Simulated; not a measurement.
**GaP: convergence and level of theory in optics**

Aim: to see which settings the spectrum of GaP depends on, and what each costs.

Program: an electronic-structure code. Level of theory: DFT, PBE, plane-wave PAW, default files, scalar-relativistic, independent-particle optical response without local fields. Results are calculated unless marked as measured.

### 1. Starting point

The structure is cubic, space group F-43m (No. 216). The conventional cell has a = 5.451 Å, b = 5.451 Å, c = 5.451 Å, α = 90.00°, β = 90.00°, γ = 90.00°. Ga has 4 P at 2.36 Å nearest. Nearest to P lie 4 Ga at 2.36 Å. Farther neighbours are not listed.

### 2. Spectrum

The spectrum is a sum over vertical transitions between filled and empty bands at the fixed density, so many empty bands are needed.

Input file input.yaml:

```yaml
crystal:
  lattice:
    - [0.0, 2.72525, 2.72525]
    - [2.72525, 0.0, 2.72525]
    - [2.72525, 2.72525, 0.0]
  atoms:
    - { symbol: Ga, position: [0.0, 0.0, 0.0] }
    - { symbol: P, position: [0.75, 0.75, 0.75] }
kpoints:
  mp_grid: { grid: [7, 7, 7] }
scf:
  occupations: { method: fixed }
hamiltonian:
  xc: pbe
  pseudopotentials: { kind: paw }
output:
  optics:
    e_range: [0, 22]
    de: 0.05
    sigma: 0.2
    nscf_kmesh: { grid: [12, 12, 12] }
    bands: { spectra_wanted_up_to: 22 }
```

Launch:

```bash
dft run input.yaml --threads 4 --pin off --max-ram 8192MiB --backend cpu --events-out ev --progress --plain --runs-dir out
```

Numbers of over 12 decimals in the logs are rounded to 6 here.

Output:

```text
[...]
Crystal: 2 atoms, lattice volume = 40.481 Å³
Basis set: ecut = 420 eV, 749 PW (Γ)
Bands: 13, of which v1, the nominal top of the filled ones, is band 9 counted from 1 (8 counted from 0)
[...]
Space group: F-43m (ITA 216), of the structure as read, at distance tolerance 3.4e-5 Å
k-points: 20 of 343 (time reversal used)
[...]
preconditioner: auto → none  [insulator: Δε(μ)=1.580 eV  Ē_g=15.508 eV  n_scr=14 (ndim 8)  ℏωp=24.8 eV  f_vac=0.011  ε∞_Penn≈3.5]
[...]
SCF 1 converged in 9 iterations: F = -4539.544212 eV  dr2 = 7.62e-12
[...]
SCF converged after 9 iterations
Free energy (F): -4539.544212 eV
[...]
Fermi energy:    7.087828 eV
[...]
(head of the table of spectra)
# eps_inf(xx yy zz) = 10.902627 10.902627 10.902627
# eps_inf_bands = all
# eps_inf_summed_bands(xx yy zz) = 10.860755 10.860755 10.860755
# eps_inf_completed(xx yy zz) = 10.902627 10.902627 10.902627
# k_sum = mesh_cells
# eps2_relative_error = 0.0009
# eps_inf_relative_error = 0.0037
# f_sum_n_eff(xx yy zz) = 9.008480 9.008480 9.008480 of n_electrons = 18.000000
# f_sum_n_eff_momentum_only(xx yy zz) = 9.085624 9.085624 9.085624
# n_bands = 34
# n_bands_set_by = photon_energy
# valid_up_to_ev = 33.747910
# evaluated_top_ev = 54.700000
# all_electron_strengths = true
# band_completion = completed
# lanczos_steps = 7
# wanted_up_to_ev = 22.000000
# change_inside_cells = 0.0001 (estimated)
```

Elapsed: 8.3 s, on 4 threads of Arm Neoverse V1, shared host; peak memory 0.58 GiB; 31 s of CPU time.

Numbers from this step:

```
electronic dielectric constant ε∞, mean over x, y and z (by symmetry where fewer were run)                                                          : 10.90
absorption onset, first axis (α over 10⁴ cm⁻¹, or the direct gap if that lies higher)                                                               : 1.903 eV
main peak of Im epsilon, first axis                                                                                                                 : 4.480 eV
centre of weight of the strongest loss peak in the window                                                                                           : 15.97 eV
photocurrent from vertical transitions in a film 500 nm thick on a perfect mirror (two passes), AM1.5G, no front reflection, all carriers collected : 16.75 mA/cm²
least direct gap on the mesh                                                                                                                        : 1.828 eV
bands summed                                                                                                                                        : 34
spectra valid up to                                                                                                                                 : 33.75 eV
program's estimate of the k-sum error in Im epsilon                                                                                                 : 0.09 %
electrons in the f-sum                                                                                                                              : 9.008
```

The Im ε, any direction has structure finer than the step of the table below, so its rows give means over 1 eV, whole bins alone (the curve runs from 0 to 22 eV). Peaks (eV: height): 4.5: 34.1.

Table of Im ε, any direction by photon energy; means over each step:

photon energy (eV), Im ε, any direction and a bar:
```
        1        0.0 
        2        0.7 #
        3        9.9 ###############
        4       19.7 ##############################
        5       17.9 ###########################
        6       10.1 ###############
        7        4.7 #######
        8        2.7 ####
        9        2.2 ###
       10        1.4 ##
       11        0.9 #
       12        0.6 #
       13        0.4 #
       14        0.3 
       15        0.2 
       16        0.2 
       17        0.2 
       18        0.2 
       19        0.2 
       20        0.2 
       21        0.1
```

### 3. Sum at the mesh points, 11×11×11

How good is the plain sum over mesh points?

input.yaml, as its differences from that of step 2:

```diff
@@ -20,3 +20,4 @@
     sigma: 0.2
-    nscf_kmesh: { grid: [12, 12, 12] }
+    nscf_kmesh: { grid: [11, 11, 11] }
+    kdotp_interpolation: "off"
     bands: { spectra_wanted_up_to: 22 }
```

Output:

```text
[...]
Crystal: 2 atoms, lattice volume = 40.481 Å³
Basis set: ecut = 420 eV, 749 PW (Γ)
Bands: 13, of which v1, the nominal top of the filled ones, is band 9 counted from 1 (8 counted from 0)
[...]
k-points: 20 of 343 (time reversal used)
[...]
SCF 1 converged in 9 iterations: F = -4539.544212 eV  dr2 = 7.62e-12
[...]
SCF converged after 9 iterations
Free energy (F): -4539.544212 eV
[...]
Fermi energy:    7.087828 eV
[...]
(head of the table of spectra)
# eps_inf(xx yy zz) = 11.069272 11.069272 11.069272
# eps_inf_bands = all
# eps_inf_summed_bands(xx yy zz) = 11.024274 11.024274 11.024274
# eps_inf_completed(xx yy zz) = 11.069272 11.069272 11.069272
# k_sum = mesh_points (output.optics.kdotp_interpolation: off)
# eps_inf_relative_error = 0.0229
# f_sum_n_eff(xx yy zz) = 8.826611 8.826611 8.826611 of n_electrons = 18.000000
# f_sum_n_eff_momentum_only(xx yy zz) = 9.012434 9.012434 9.012434
# n_bands = 31
# n_bands_set_by = photon_energy
# valid_up_to_ev = 28.895713
# evaluated_top_ev = 49.050000
# all_electron_strengths = true
# band_completion = completed
# lanczos_steps = 7
# wanted_up_to_ev = 22.000000
```

Wall time 3.5 s (4 threads); peak memory 0.36 GiB; 12 s of CPU time.

This step gave:

```
electronic dielectric constant ε∞, mean over x, y and z (by symmetry where fewer were run) : 11.07
centre of weight of the strongest loss peak in the window                                  : 16.05 eV
bands summed                                                                               : 31
spectra valid up to                                                                        : 28.90 eV
electrons in the f-sum                                                                     : 8.827
```

The sum runs over mesh points 0.18 Å⁻¹ apart with no interpolation, so peaks are partly noise of the mesh and static values carry its error.

The Im ε has structure finer than the step of the table below, so its rows give means over 1 eV, whole bins alone (the curve runs from 0 to 22 eV). Peaks (eV: height): base run 4.5: 34.1; sum at the mesh points, 11×11×11 2.8: 13.1, 4.4: 39.4, 5.2: 23.4.

The runs together. The Im ε by photon energy; means over each step:

```tsv
photon energy (eV)	base run	sum at the mesh points, 11×11×11
1	1.6e-4	0.00399
2	0.692	1.02
3	9.86	9.60
4	19.7	21.8
5	17.9	17.3
6	10.1	8.61
7	4.73	5.17
8	2.72	2.81
9	2.16	2.02
10	1.42	1.39
11	0.906	0.887
12	0.612	0.651
13	0.437	0.450
14	0.323	0.294
15	0.226	0.254
16	0.191	0.184
17	0.230	0.214
18	0.193	0.213
19	0.225	0.215
20	0.199	0.206
21	0.149	0.150
```

ε∞ goes from 10.9 to 11.1, the least direct gap stays at 1.83 eV and the centre of weight of the strongest loss peak goes from 16.0 to 16.1 eV, in 42 % of the base run's time.

### 4. Norm-conserving files

Norm-conserving potentials need a higher cutoff and treat the core region otherwise than PAW, so they check the potentials.

This step: DFT, PBE, plane waves, norm-conserving files, scalar-relativistic, independent-particle optical response without local fields.

input.yaml, the sections that differ from step 3:

```yaml
hamiltonian:
  xc: pbe
  pseudopotentials: { kind: nc }
output:
  optics:
    e_range: [0, 22]
    de: 0.05
    sigma: 0.2
    nscf_kmesh: { grid: [12, 12, 12] }
    bands: { spectra_wanted_up_to: 22 }
# crystal, kpoints, scf: as in step 3
```

Output:

```text
[...]
Crystal: 2 atoms, lattice volume = 40.481 Å³
Basis set: ecut = 1088.45545 eV, 3287 PW (Γ)
Bands: 13, of which v1, the nominal top of the filled ones, is band 9 counted from 1 (8 counted from 0)
[...]
k-points: 20 of 343 (time reversal used)
[...]
SCF 1 converged in 8 iterations: F = -2270.207802 eV  dr2 = 4.37e-9
[...]
SCF converged after 8 iterations
Free energy (F): -2270.207802 eV
[...]
Fermi energy:    7.614543 eV
[...]
(head of the table of spectra)
# eps_inf(xx yy zz) = 10.956096 10.956096 10.956096
# eps_inf_bands = all
# eps_inf_summed_bands(xx yy zz) = 10.894132 10.894132 10.894132
# eps_inf_completed(xx yy zz) = 10.956096 10.956096 10.956096
# k_sum = mesh_cells
# eps2_relative_error = 0.0009
# eps_inf_relative_error = 0.0037
# f_sum_n_eff(xx yy zz) = 9.814892 9.814892 9.814892 of n_electrons = 18.000000
# f_sum_n_eff_momentum_only(xx yy zz) = 9.514300 9.514300 9.514300
# n_bands = 34
# n_bands_set_by = photon_energy
# valid_up_to_ev = 33.756281
# evaluated_top_ev = 54.800000
# band_completion = completed
# lanczos_steps = 11
# wanted_up_to_ev = 22.000000
# change_inside_cells = 0.0002 (estimated)
```

Elapsed: 20 s, on 4 threads; peak memory 0.79 GiB; 80 s of CPU time.

This step gave:

* electronic dielectric constant ε∞, mean over x, y and z (by symmetry where fewer were run): 10.96
* absorption onset, first axis (α over 10⁴ cm⁻¹, or the direct gap if that lies higher): 1.892 eV
* main peak of Im epsilon, first axis: 4.479 eV
* centre of weight of the strongest loss peak in the window: 15.58 eV
* photocurrent from vertical transitions in a film 500 nm thick on a perfect mirror (two passes), AM1.5G, no front reflection, all carriers collected: 17.04 mA/cm²
* least direct gap on the mesh: 1.816 eV
* bands summed: 34
* spectra valid up to: 33.76 eV
* electrons in the f-sum: 9.815

The runs together. Im ε against photon energy; read off at these points:

```tsv
photon energy (eV)	base run	norm-conserving files
1.0	0	0
1.5	0.00313	0.00400
2.0	0.604	0.631
2.5	2.14	2.20
3.0	12.9	12.9
3.5	11.2	11.1
4.0	17.9	17.8
4.5	34.1	34.0
5.0	14.6	14.6
5.5	11.9	11.9
6.0	10.4	10.4
6.5	6.56	6.58
7.0	4.59	4.61
7.5	3.36	3.37
8.0	2.62	2.63
8.5	2.58	2.58
9.0	2.15	2.17
9.5	1.62	1.63
10.0	1.48	1.49
10.5	1.11	1.12
11.0	0.901	0.909
11.5	0.726	0.731
12.0	0.595	0.601
12.5	0.544	0.549
13.0	0.427	0.432
13.5	0.361	0.366
14.0	0.323	0.328
14.5	0.275	0.278
15.0	0.228	0.232
15.5	0.183	0.184
16.0	0.188	0.189
16.5	0.210	0.225
17.0	0.226	0.258
17.5	0.240	0.291
18.0	0.176	0.204
18.5	0.198	0.250
19.0	0.259	0.382
19.5	0.190	0.277
20.0	0.205	0.286
20.5	0.193	0.279
21.0	0.147	0.215
21.5	0.118	0.169
22.0	0.120	0.172
```

ε∞ goes from 10.9 to 11.0, the least direct gap goes from 1.83 to 1.82 eV, the onset goes from 1.90 to 1.89 eV and the main peak stays at 4.48 eV, at 2.4 times the base run's time.

### 5. Runs side by side

Times are for 4 threads of Arm Neoverse V1, shared host. Results by setting:

```tsv
no.	run	electronic dielectric constant ε∞, mean over x, y and z (by symmetry where fewer were run)	centre of weight of the strongest loss peak in the window (eV)	least direct gap on the mesh (eV)	time	memory (GiB)
1	spectrum	10.90	15.97	1.828	8.3 s	0.58
2	sum at the mesh points, 11×11×11 (k not converged)	11.07	16.05	1.828	3.5 s	0.36
3	norm-conserving files	10.96	15.58	1.816	20 s	0.79
```

### 6. Results

```
electronic dielectric constant ε∞, mean over x, y and z (by symmetry where fewer were run) (independent particles)                                  : 10.9
absorption onset, first axis (α over 10⁴ cm⁻¹, or the direct gap if that lies higher)                                                               : 1.90 eV
main peak of Im epsilon, first axis                                                                                                                 : 4.48 eV
centre of weight of the strongest loss peak in the window, first axis                                                                               : 16.0 eV
photocurrent from vertical transitions in a film 500 nm thick on a perfect mirror (two passes), AM1.5G, no front reflection, all carriers collected : 16.8 mA/cm²
```

What this shows: ε∞ moves most in “sum at the mesh points, 11×11×11” (+2 %). It changes by under 1 % in “norm-conserving files”. The absorption coefficient passes 10⁴ cm⁻¹ at 1.90 eV, inside the visible range. Across the runs of step 5 the electronic dielectric constant ε∞, mean over x, y and z (by symmetry where fewer were run) runs from 10.90 (spectrum) to 11.07 (sum at the mesh points, 11×11×11 (k not converged)), while the wall time spans a factor of 5.8. Excitons and phonon-assisted transitions are missing, and so are local fields; PBE gaps are as a rule too small, which pulls the onset down and ε∞ up. In the base run ε includes the program's bounded estimate of what the bands above those summed add.

[Logs are printed without paths, hosts, clocks, repeated set-up lines and the standing remarks that a program may print on its own settings, such as how far it seeks lower states.]

[Hosts, paths, dates, database ids (printed as entryN), source tags and the programs' standing remarks are cut or masked in the printed files.]
